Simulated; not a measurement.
# Angle-resolved view of bilayer VO2F, part 3 of 5

How far below the vacuum do the levels of bilayer VO2F lie, and where along the normal do they sit?

DFT, LDA+U, plane-wave PAW, default files, scalar-relativistic (the session's first sound run).

So far, ionisation potential, upper face (eV): step 3 (relaxation) 8.87.

## (4) Layer-resolved bands, DOS and potential

This is the main run. States are solved along the surface zone's path and weighed by where they lie along the normal, since photoemission sees the top layers.

input.yaml reads:

```yaml
crystal:
  lattice:
    - [3.1064490635, 0.0, 0.0]
    - [0.0, 3.8601842179, 0.0]
    - [0.0, 0.0, 22.4998047541]
  atoms:
    - { symbol: F, position: [0.0, 0.1605407719, 0.6487779765] }
    - { symbol: O, position: [0.0, 0.6645433246, 0.5737655316] }
    - { symbol: V, position: [0.0, 0.0786417487, 0.5742111887], spin: 2.0 }
    - { symbol: O, position: [0.5, 0.1703092092, 0.5403013555] }
    - { symbol: F, position: [0.5, 0.6712276407, 0.458318564] }
    - { symbol: O, position: [0.5, 0.1717880203, 0.3843936023] }
    - { symbol: V, position: [0.5, 0.5860666702, 0.3839325626], spin: 2.0 }
    - { symbol: O, position: [0.0, 0.6756576433, 0.3497164989] }
magnetization:
  spin_polarized: true
kpoints:
  mp_grid: { grid: [8, 8, 1] }
scf:
  occupations: { method: fermi_dirac, width: 0.02 }
  n_extra_bands: 8
hamiltonian:
  xc: lda
  pseudopotentials: { kind: paw }
  hubbard: [{ species: V, l: d, u_eff: 3.25 }]
output:
  forces: true
  write_potential: true
  volumetric_format: []
  efg: { contact_densities: true }
  dos:
    projected: true
    de: 0.05
    e_range: [-30, 12]
    method: { smearing: { sigma: 0.12, scheme: gaussian } }
  eigenstates:
    kpoints:
      - [0.5, 0.0, 0.0]
      - [0.46428571, 0.0, 0.0]
      - [0.42857143, 0.0, 0.0]
      - [0.39285714, 0.0, 0.0]
      - [0.35714286, 0.0, 0.0]
      - [0.32142857, 0.0, 0.0]
      # [... 40 more points ...]
      - [0.5, 0.1, 0.0]
      - [0.5, 0.05, 0.0]
    e_range: [-8.0, 6.0]
    unfold:
      supercell_matrix: [[1, 0, 0], [0, 1, 0], [0, 0, 1]]
      layers:
        axis: 3
        edges: [0.171937, 0.417948, 0.567379, 0.567479, 0.826557]
efield:
  axis: 3
  dipole_correction: true
```

Started as:

```
$ dft run input.yaml --threads 4 --pin off --max-ram 8192MiB --backend cpu --events-out ev --progress --plain --runs-dir out
```

Numbers of over 12 decimals in the logs are rounded to 6 here.

What it wrote:

```text
[...]
Crystal: 8 atoms, lattice volume = 269.806 Å³
Basis set: ecut = 420 eV, 5273 PW (Γ)
Bands: 40, of which v1, the nominal top of the filled ones, is band 32 counted from 1 (31 counted from 0)
Symmetry: 2 space group operations
k-points: 25 of 64 (time reversal used)
[...]
Starting moments: Σ|m| = 4 μB on 2 of 8 sites
[...]
SCF iter   1: F=—  HF=-9534.241937 eV  |F-HF|=—  |Δ(HF+E_count)|=         —  Δρ=1.02e-1 (↑1.02e-1 ↓6.13e-2)  dr2=5.33e1  dr2_m=5.37e0  M=0.000 μB ∫|m|=1.145 μB  β_m=0.30  ethr=3.10e-3  p=0.000 e·Å  D=3.09e-7 V/Å  ΔV_dip=-0.00 eV  dr2_dipole=6.58e-3  V_vac-E_F(+/−)=9.30/9.30 eV  ⟨swp⟩=7.0  Hψ=8247  notcnv=0
[...]
SCF iter   8: F=—  HF=-9525.066726 eV  |F-HF|=—  |Δ(HF+E_count)|=   3.85e-2  Δρ=6.91e-3 (↑6.64e-3 ↓6.91e-3)  dr2=7.29e-4  dr2_m=1.13e-1  M=0.000 μB ∫|m|=0.881 μB  β_m=0.51  ethr=2.11e-6  p=-0.154 e·Å  D=-1.04e-1 V/Å  ΔV_dip=2.33 eV  dr2_dipole=6.13e-6  V_vac-E_F(+/−)=8.40/6.07 eV  ⟨swp⟩=2.2  Hψ=3427  notcnv=0  defer=131
density mixer auto → msr1: gapped (density of states about μ 0.15 of a free-electron gas's, 46 screened modes)
SCF iter   9: F=—  HF=-9525.159598 eV  |F-HF|=—  |Δ(HF+E_count)|=   9.29e-2  Δρ=5.76e-3 (↑5.76e-3 ↓9.46e-4)  dr2=1.12e-1  dr2_m=1.80e-2  M=0.000 μB ∫|m|=0.379 μB  β_m=0.48  ethr=1.14e-6  p=-0.158 e·Å  D=-1.06e-1 V/Å  ΔV_dip=2.39 eV  dr2_dipole=6.39e-5  V_vac-E_F(+/−)=8.29/5.90 eV  ⟨swp⟩=3.5  Hψ=5204  notcnv=0  defer=131
[...]
SCF iter  22: F=-9525.161287 eV  HF=-9525.161287 eV  |F-HF|=3.07e-10  |Δ(HF+E_count)|=  3.47e-10  Δρ=2.44e-7 (↑1.65e-7 ↓2.44e-7)  dr2=3.60e-10  dr2_m=3.06e-11  M=0.000 μB ∫|m|=0.000 μB  ethr=4.26e-12  p=-0.157 e·Å  D=-1.05e-1 V/Å  ΔV_dip=2.37 eV  dr2_dipole=1.13e-11  V_vac-E_F(+/−)=8.28/5.91 eV  ⟨swp⟩=5.1  Hψ=9453  notcnv=0
SCF 1 converged in 22 iterations: F = -9525.161287 eV  dr2 = 3.60e-10
[...]
NSCF: frozen V_eff on 48 k-points
efield: sawtooth ramp at fractional position 0.9492 (kept from the solve that this one continues, or follows in the run), width 0.1000; the density the first Hamiltonian is built on has a dipole p = -0.157 e·Å; the dipole correction subtracts the counter field D = -1.05e-1 V/Å, which shifts the + side's vacuum level by +2.37 eV against the − side's; the planar-averaged density in the ramp window peaks in size at 1.5e-6 e/Å³
SCF converged after 22 iterations
Magnetization: 0.0000 μB (32.0000 up, 32.0000 down)
Absolute magnetization: 0.0000 μB (∫|ρ↑−ρ↓|, with the PAW one-centre terms)
[...]
Per-site moments (μB) at R_I (Å): [(-5.607275559331052e-7, 0.704247), (-2.394784287464521e-6, 0.659393), (2.8155417170537536e-6, 0.659393), (-1.1762330438222614e-6, 0.728601), (7.598622779670098e-8, 0.703581), (1.783665021565648e-6, 0.659681), (-2.019406894378612e-6, 0.659681), (7.046247950589864e-7, 0.729179)]
Free energy (F): -9525.161287 eV
[...]
Internal energy: -9525.161287 eV  (E = F + TS)
E sigma→0 (E₀):  -9525.161287 eV
Fermi energy:    -2.680179 eV
Dipole field:    D = -0.105406 V/Å  (p = -0.157164 e·Å, saw-weighted, corrected)
Work function:   Φ+ = 8.2845 eV   Φ− = 5.9129 eV
[...]
--- Forces (eV/Å), atoms counted from 1 ---
  atom   1  F      0.00000000    -0.00136355     0.02465324
  atom   2  O      0.00000000    -0.00562071     0.01748987
  atom   3  V      0.00000000     0.00833368     0.07340501
  atom   4  O      0.00000000    -0.00222602     0.01565763
  atom   5  F      0.00000000    -0.00047498    -0.00870851
  atom   6  O      0.00000000    -0.00519906    -0.02021353
  atom   7  V      0.00000000     0.00914271    -0.08088697
  atom   8  O      0.00000000    -0.00243602    -0.02271341
  max |Σ_I F_I| component: 1.32e-3 eV/Å
[...]
atom   1  F  V_zz =    +7.386554   η = 0.8550   by run symmetry: allowed
[...]
atom   2  O  V_zz =    +0.332837   η = 0.8363   by run symmetry: allowed
[...]
atom   3  V  V_zz =    +5.532782   η = 0.3641   by run symmetry: allowed
[...]
atom   4  O  V_zz =    -5.575796   η = 0.4938   by run symmetry: allowed
[...]
atom   5  F  V_zz =    +7.403981   η = 0.9398   by run symmetry: allowed
[...]
atom   6  O  V_zz =    +0.365686   η = 0.8016   by run symmetry: allowed
[...]
atom   7  V  V_zz =    +5.336891   η = 0.4060   by run symmetry: allowed
[...]
atom   8  O  V_zz =    -5.433828   η = 0.5106   by run symmetry: allowed
[...]
--- Band table (eV; the first three rows and the last of 50) ---
  k-point 0 ↑: bands = [... 28 lower, -5.3126, -4.9674, -4.6793, -4.1905, -1.8599, -1.2889, -0.7558, -0.2053, ... 4 higher]
  k-point 1 ↑: bands = [... 28 lower, -5.2713, -4.8835, -4.7151, -4.1491, -1.7233, -1.2037, -0.6200, -0.1206, ... 4 higher]
  k-point 2 ↑: bands = [... 28 lower, -5.0880, -4.8840, -4.7871, -3.9697, -1.4005, -1.0149, -0.2986, 0.0736, ... 4 higher]
  k-point 24 ↓: bands = [... 28 lower, -4.6563, -4.5336, -4.4390, -3.3467, -1.6712, -1.6188, -0.5623, -0.5423, ... 4 higher]
Occupation matrices written to <dir>
```

Run time: 68 s. Hardware: 4 threads of Arm Neoverse V1, shared host; peak memory 1.2 GiB.

Numbers from this step:

```yaml
free_energy: -9525.1613 eV
fermi_energy: -2.680 eV
share_of_occupied_states_in_no_projected_shell: 0.0043 of the occupied states in the window
```

A(k,E), total, spin up over k along the path and E. Zero: valence-band maximum.

Values in eV⁻¹, 12 rows by 16 columns, each cell a mean:
```
3.09 3.39 3.40 1.84 1.47 1.71 1.99 1.57 1.49 1.99 3.43 3.79 3.57 3.19 2.62 2.84
2.29 2.74 1.66 1.78 1.91 1.72 1.91 1.87 1.79 1.91 2.09 1.94 1.33 1.47 1.93 2.15
1.94 1.16 1.02 1.11 1.14 1.02 0.34 0.14 0.13 0.14 0.20 0.71 1.64 1.85 1.99 2.03
0.20 0.14 0.13 0.14 0.15 0.14 0.12 0.13 0.15 0.37 0.78 0.68 0.51 0.27 0.18 0.21
0.27 0.24 0.32 0.59 0.70 0.83 1.08 1.11 1.11 0.96 0.66 0.78 0.98 1.15 0.87 0.29
3.11 2.82 2.45 2.57 2.57 2.54 2.66 2.80 2.45 2.10 2.18 2.82 2.95 3.03 2.73 3.19
3.45 3.53 3.73 3.34 3.82 3.52 2.61 2.13 2.21 2.46 2.32 1.60 1.93 2.03 3.23 3.31
4.20 4.82 4.76 4.57 3.86 3.41 2.74 2.86 3.06 2.86 2.40 2.27 1.69 1.78 2.93 4.20
4.67 4.12 4.45 4.77 4.59 4.95 5.27 4.68 4.66 4.52 4.39 4.66 4.43 5.08 4.43 4.46
2.60 2.57 2.19 2.03 2.56 2.87 2.95 2.68 2.54 3.06 3.84 3.49 3.97 3.80 3.79 2.87
1.40 1.63 1.85 1.84 1.62 1.63 2.31 3.22 3.33 3.25 3.12 3.37 3.22 2.66 1.74 1.39
0.10 0.11 0.11 0.11 0.11 0.11 0.14 0.26 0.34 0.29 0.24 0.21 0.19 0.16 0.12 0.10
```
Columns: k along the path (Å⁻¹) from 0 to 3.65 (not evenly spaced); rows upwards: E (eV) from -7.11 to 3.46.

A(k,E), total, spin dn over k along the path and E. Zero: valence-band maximum.

Ten even steps from '0' (0.08 eV⁻¹) to '9' (5.83 eV⁻¹), each cell a mean:
```
347765322223443334687532211113
763453322233111111124689998877
446421222222344444553211112444
122233322223200000012444332111
432111222210000000000012234444
100000000000000000000000000001
000000000000000000000000000000
000000000000000012222222210000
000000011112222210000000012100
432333223321100113444555532334
566545555556777753222333456565
555555444433211233332111112555
677787789887766644553344557666
999889865555555565225532232379
235765567764222224663333335743
876668766678887787678767898678
777898998888888778866899976787
443211122345334444466555567544
555555555556787777778887787655
000111111111234334443344421000
000000000000001110000000000000
000000000000000000000000000000
```
Columns: k along the path (Å⁻¹) from 0 to 3.65 (not evenly spaced); rows upwards: E (eV) from -7.11 to 3.46.

A(k,E), top over k along the path and E. Zero: valence-band maximum.

Ten even steps from '_' (0.03 eV⁻¹) to '@' (5.94 eV⁻¹), each cell a mean:
```
__..====--::::::::::::--++++==--==========--..______________
::--::----==----::--==--..______________..--******++==--::::
==--::______..::::::..________________________......::======
____________________________________________________________
____________________________________________________________
____________________________________________________________
____________________________________________________________
________________________________....................________
________________..__............__________________....______
--::::----::::::----::....________..::::::----------::::::--
++++++++==++******************++----::....::......::--==**++
----------::..................::----......____________::----
____..::----==++****++======----::::==--..__________::..____
******++******==----============++==::..----::::::--::..==**
----++**++====++++++++--............--==----========**%%++--
%%##++==--::::::::::--****++======++++##%%##%%%%@@@@%%%%%%%%
----======++++++++==++++####********++++++####%%####++==----
__________________________::--------------::::....__________
____________________________________________________________
____________________________________________________________
____________________________________________________________
____________________________________________________________
```
Columns: k along the path (Å⁻¹) from 0 to 3.65 (not evenly spaced); rows upwards: E (eV) from -7.11 to 3.46.

A(k,E), middle over k along the path and E. Zero: valence-band maximum.

Ten even steps from '0' (0.05 eV⁻¹) to '9' (5.91 eV⁻¹), each cell a mean:
```
013322111122321122344210000000
222222211111000000001344443222
222100011100000000000000011222
000000000000000000000010000000
000000000000000000000000000100
000000000000000000000000000000
000000000000000000000000000000
000000000000000123333333320000
000000011113333210000000013100
432222223321000001111223322344
566433333333444321112443345565
334432111100011122332111100233
112355444322233333432222223321
444335543343333343112221221124
112221245654222212431111112321
432224554557777765355444554444
667998887755665556655777654566
333211112233222223355555556433
666555444445555566666665566666
000000111111222222221122211000
000000000000000000000000000000
000000000000000000000000000000
```
Columns: k along the path (Å⁻¹) from 0 to 3.65 (not evenly spaced); rows upwards: E (eV) from -7.11 to 3.46.

Peaks of A(k,E) at the labelled points: for each region the eleven nearest the zero at most, each over 6 % of that point's highest, and the highest may be left out; weight and spread sum the levels within three half widths or 0.3 eV, so near peaks share levels. Peaks of the spectral function, the first 40 of 112 rows:

| point | weight on | E (eV) | A (1/eV) | weight near the peak | rms spread of levels (eV) |
| --- | --- | --- | --- | --- | --- |
| X | total | -3.11 | 13.73 | 8 | 0.124 |
| X | total | -2.99 | 13.76 | 8 | 0.124 |
| X | total | -2.41 | 13.54 | 4 | 0.018 |
| X | total | -1.83 | 11.03 | 4 | 0.053 |
| X | total | -1.29 | 12.7 | 4 | 0.024 |
| X | total | 1.17 | 7.121 | 2 | 0 |
| X | total | 1.49 | 7.225 | 2 | 0 |
| X | total | 2.25 | 7.566 | 2 | 0 |
| X | total | 2.61 | 10 | 6 | 0.102 |
| X | total | 2.77 | 12.61 | 6 | 0.102 |
| X | total | 3.43 | 7.176 | 2 | 0 |
| X | top | -4.35 | 4.681 | 2.988 | 0.133 |
| X | top | -4.07 | 7.4 | 4.061 | 0.158 |
| X | top | -3.19 | 7.602 | 2.803 | 0.053 |
| X | top | -1.79 | 5.387 | 2.016 | 0.052 |
| X | top | -1.29 | 5.221 | 1.615 | 0.02 |
| X | top | 2.25 | 4.161 | 1.202 | 0 |
| X | top | 2.59 | 4.258 | 1.236 | 0.017 |
| X | middle | -3.95 | 3.549 | 1.103 | 0.058 |
| X | middle | -3.11 | 4.079 | 1.715 | 0.096 |
| X | middle | -2.41 | 1.319 | 0.285 | 0.007 |
| X | middle | -1.85 | 5.241 | 1.94 | 0.052 |
| X | middle | -1.27 | 7.399 | 2.354 | 0.022 |
| X | middle | 1.17 | 0.601 | 0.145 | 0 |
| X | middle | 1.49 | 0.932 | 0.25 | 0 |
| X | middle | 2.25 | 2.759 | 0.78 | 0 |
| X | middle | 2.59 | 2.972 | 1.104 | 0.082 |
| X | middle | 3.43 | 0.636 | 0.131 | 0 |
| Γ | total | -3.31 | 8.864 | 4 | 0.122 |
| Γ | total | -2.87 | 9.574 | 6 | 0.121 |
| Γ | total | -2.61 | 16.11 | 8 | 0.139 |
| Γ | total | -2.05 | 7.945 | 2 | 0 |
| Γ | total | -1.69 | 8.05 | 4 | 0.144 |
| Γ | total | -1.41 | 7.749 | 4 | 0.144 |
| Γ | total | -0.93 | 6.918 | 2 | 0 |
| Γ | total | 1.41 | 6.73 | 2 | 0 |
| Γ | total | 1.99 | 6.883 | 2 | 0 |
| Γ | total | 2.51 | 6.96 | 2 | 0 |
| Γ | total | 3.07 | 6.905 | 2 | 0 |
| Γ | top | -4.35 | 6.788 | 2.231 | 0.032 |

The DOS has structure finer than the step of the table below, so its rows give means over 1 eV, whole bins alone (the curve runs from -24.4 to 3.22 eV). Peaks (eV: height): total -5.6: 11.7, -4.3: 13.8, -2.6: 10.1, 3.1: 9.23; O 2p -5.6: 3.65, -4.4: 5.17, -2.6: 6.13, -1.6: 5.49; F 2p -5.6: 4.85, -4.3: 5.85, -2.7: 2.86, -1.4: 1.55; V 3d -4.4: 3.03, 2.0: 3.59, 2.7: 3.87, 3.1: 6.32; V 4p* -4.3: 0.159, 2.0: 0.132, 2.7: 0.139, 3.1: 0.245.

* holds the states left over by the projection beside any projected weight of its own. Table of DOS by E, zero at the valence-band maximum; means over each step; 7 of 8 lines; values in states/eV/cell:

| E (eV) | total | O 2p | F 2p | V 3d | V 4p* | O 2s | V 4s |
| --- | --- | --- | --- | --- | --- | --- | --- |
| -23 | 0.973 | 0.00220 | 0.00437 | 0.0294 | 0.0141 | 8.9e-4 | 0.0337 |
| -22 | 1.17 | 0.00241 | 0.00530 | 0.0360 | 0.0170 | 9.6e-4 | 0.0363 |
| -21 | 1.85 | 0.00230 | 0.00849 | 0.0562 | 0.0265 | 0.00111 | 0.0576 |
| -20 | 0 | 0 | 0 | 0 | 0 | 0 | 0 |
| -19 | 0 | 0 | 0 | 0 | 0 | 6.4e-6 | 1.5e-6 |
| -18 | 1.35 | 0.0113 | 5.1e-4 | 0.0738 | 0.0176 | 1.09 | 0.148 |
| -17 | 3.82 | 0.0236 | 0.00368 | 0.277 | 0.0711 | 3.24 | 0.193 |
| -16 | 2.74 | 0.0151 | 0.00299 | 0.221 | 0.0589 | 2.37 | 0.0655 |
| -15 | 0.0843 | 3.5e-4 | 1.4e-4 | 0.00311 | 0.00212 | 0.0771 | 0.00116 |
| -14 | 0 | 0 | 0 | 0 | 0 | 0 | 0 |
| -13 | 0 | 0 | 0 | 0 | 0 | 0 | 0 |
| -12 | 0 | 0 | 0 | 0 | 0 | 0 | 0 |
| -11 | 0 | 0 | 0 | 0 | 0 | 0 | 0 |
| -10 | 0 | 0 | 0 | 0 | 0 | 0 | 0 |
| -9 | 0 | 0 | 0 | 0 | 0 | 0 | 0 |
| -8 | 0 | 0 | 0 | 0 | 0 | 0 | 0 |
| -7 | 0 | 0 | 0 | 0 | 0 | 0 | 0 |
| -6 | 3.33 | 1.17 | 1.19 | 0.863 | 0.0290 | 0.0134 | 0.0401 |
| -5 | 6.45 | 2.55 | 2.24 | 1.48 | 0.0630 | 0.0323 | 0.0587 |
| -4 | 9.63 | 3.66 | 3.86 | 1.82 | 0.112 | 0.0644 | 0.0559 |
| -3 | 7.40 | 4.17 | 2.12 | 0.901 | 0.102 | 0.0764 | 0.0200 |
| -2 | 5.05 | 3.68 | 0.800 | 0.445 | 0.0618 | 0.0552 | 0.0118 |
| -1 | 3.29 | 2.52 | 0.484 | 0.231 | 0.0296 | 0.0262 | 0.00403 |
| 0 | 0.850 | 0.767 | 0.0285 | 0.0398 | 0.00609 | 0.00672 | 0.00109 |
| 1 | 0.510 | 0.0615 | 0.0366 | 0.394 | 0.00970 | 0.00811 | 3.2e-4 |
| 2 | 3.78 | 0.708 | 0.238 | 2.68 | 0.0912 | 0.0487 | 0.0101 |

Simulated valence spectra by photon energy, shown to 13 eV, since a deeper line would dwarf them at some energies; the 100 % can be that line's tail at the edge; this run's widths, added to any smearing of the DOS itself: Gaussian 0.1 eV, Lorentzian 0.05 eV plus 0.08 an eV of depth. Intensity against binding energy, zero at the valence-band maximum; values in % of the maximum within 13 eV:

| binding energy (eV) | 21.2 eV | 100 eV | 900 eV | 1486.7 eV | 5414.7 eV |
| --- | --- | --- | --- | --- | --- |
| -1 | 1.17 | 0.940 | 1.44 | 1.81 | 3.10 |
| 0 | 17.0 | 9.94 | 8.40 | 8.56 | 8.89 |
| 1 | 34.2 | 21.7 | 19.1 | 19.2 | 19.0 |
| 2 | 56.7 | 36.9 | 35.9 | 36.6 | 37.7 |
| 3 | 76.2 | 60.7 | 58.6 | 58.1 | 54.2 |
| 4 | 86.7 | 84.9 | 83.9 | 83.2 | 79.4 |
| 5 | 48.7 | 39.3 | 49.0 | 49.4 | 48.8 |
| 6 | 20.6 | 15.4 | 23.7 | 25.3 | 29.6 |
| 7 | 3.29 | 2.79 | 5.09 | 6.26 | 10.3 |
| 8 | 1.44 | 1.39 | 3.55 | 4.94 | 9.79 |
| 9 | 0.840 | 0.953 | 3.47 | 5.19 | 11.2 |
| 10 | 0.557 | 0.798 | 3.95 | 6.15 | 13.9 |
| 11 | 0.399 | 0.788 | 4.97 | 7.91 | 18.2 |
| 12 | - | 0.912 | 6.86 | 11.0 | 25.7 |

Maxima picked by a test of local sharpness, so broad peaks and shoulders can be missing; peaks within 0.45 eV of a curve's cut are left out. Valence peaks, by row:

| photon energy (eV) | binding energy (eV) | height (% of the maximum within 13 eV) | main shell | its share (%) |
| --- | --- | --- | --- | --- |
| 21.2 | 5.46 | 48.69 | O 2p | 49.02 |
| 21.2 | 4.26 | 100 | O 2p | 48.05 |
| 21.2 | 2.66 | 82.92 | O 2p | 68.03 |
| 21.2 | 1.51 | 86.63 | O 2p | 79.72 |
| 21.2 | 0.5597 | 29.2 | O 2p | 91.74 |
| 21.2 | 0.1597 | 27.23 | O 2p | 93.1 |
| 100 | 21.41 | 12.03 | F 2s | 92.09 |
| 100 | 5.46 | 37.12 | F 2p | 50.82 |
| 100 | 4.26 | 100 | F 2p | 56 |
| 100 | 2.71 | 62.5 | F 2p | 49.18 |
| 100 | 1.46 | 61.21 | O 2p | 52.68 |
| 100 | 0.5597 | 17.28 | O 2p | 76.62 |
| 100 | 0.1597 | 15.79 | O 2p | 79.65 |
| 900 | 21.46 | 123.4 | F 2s | 95.08 |
| 900 | 16.71 | 147.7 | O 2s | 93.6 |
| 900 | 5.51 | 54.49 | F 2p | 39.8 |
| 900 | 4.26 | 100 | F 2p | 42.56 |
| 900 | 2.71 | 61.71 | F 2p | 38.4 |
| 900 | 1.51 | 50.12 | O 2p | 45.16 |
| 900 | 0.5597 | 14.19 | O 2p | 60.3 |
| 900 | 0.2097 | 12.86 | O 2p | 62.43 |
| 1487 | 21.51 | 202.2 | F 2s | 95.16 |
| 1487 | 16.71 | 243.3 | O 2s | 93.93 |
| 1487 | 5.51 | 56.69 | F 2p | 35.6 |
| 1487 | 4.26 | 100 | F 2p | 37.9 |
| 1487 | 2.71 | 61.04 | F 2p | 34.63 |
| 1487 | 2.01 | 36.78 | O 2p | 38 |
| 1487 | 1.51 | 48.04 | O 2p | 42.01 |
| 1487 | 0.5597 | 14.19 | O 2p | 53.17 |
| 1487 | 0.2097 | 12.86 | O 2p | 54.99 |
| 5415 | 21.51 | 482 | F 2s | 94.67 |
| 5415 | 16.76 | 582.2 | O 2s | 92.75 |
| 5415 | 5.51 | 61.91 | F 2s | 33.45 |
| 5415 | 4.26 | 100 | F 2s | 33.25 |
| 5415 | 3.01 | 54.31 | O 2s | 42.12 |
| 5415 | 2.71 | 54.88 | O 2s | 42.48 |
| 5415 | 2.01 | 37.96 | O 2s | 50.88 |
| 5415 | 1.56 | 39.61 | O 2s | 40.5 |
| 5415 | 0.2097 | 12.59 | O 2s | 46.34 |

The planar mean, electrostatic potential oscillates, so the rows of the table below give means over windows of 1 Å about each position, cut where the curve ends. Its maxima inside the range that stand out by 2 % of the span (Å: eV): 9.7: 2.97, 11.1: 6.78, 13.9: 4.07, 17.6: 8.88. Its minima: 8.4: -10.5, 10.3: 1.25, 12.7: -9.47, 14.5: 2.41.

From the valence-band maximum. Table of planar mean, electrostatic potential by z; means over each step:

| z (Å) | planar mean, electrostatic potential (eV) |
| --- | --- |
| 0 | 7.40 |
| 1 | 6.70 |
| 2 | 6.50 |
| 3 | 6.50 |
| 4 | 6.50 |
| 5 | 6.50 |
| 6 | 6.47 |
| 7 | 4.95 |
| 8 | -5.99 |
| 9 | -6.15 |
| 10 | 1.95 |
| 11 | 5.36 |
| 12 | -1.34 |
| 13 | -7.72 |
| 14 | 2.53 |
| 15 | 5.38 |
| 16 | 8.79 |
| 17 | 8.87 |
| 18 | 8.87 |
| 19 | 8.87 |
| 20 | 8.87 |
| 21 | 8.86 |
| 22 | 8.27 |

(Continued in part 4 of 5.)

[Logs are printed without paths, hosts, clocks, repeated set-up lines and the standing remarks that a program may print on its own settings, such as how far it seeks lower states.]

[Hosts, paths, dates, database ids (printed as entryN), source tags and the programs' standing remarks are cut or masked in the printed files.]

[Maps of the electrostatic potential energy from the program leave out the sawtooth potential of an applied field or a dipole correction, so their vacuum need not be flat; work functions include it.]
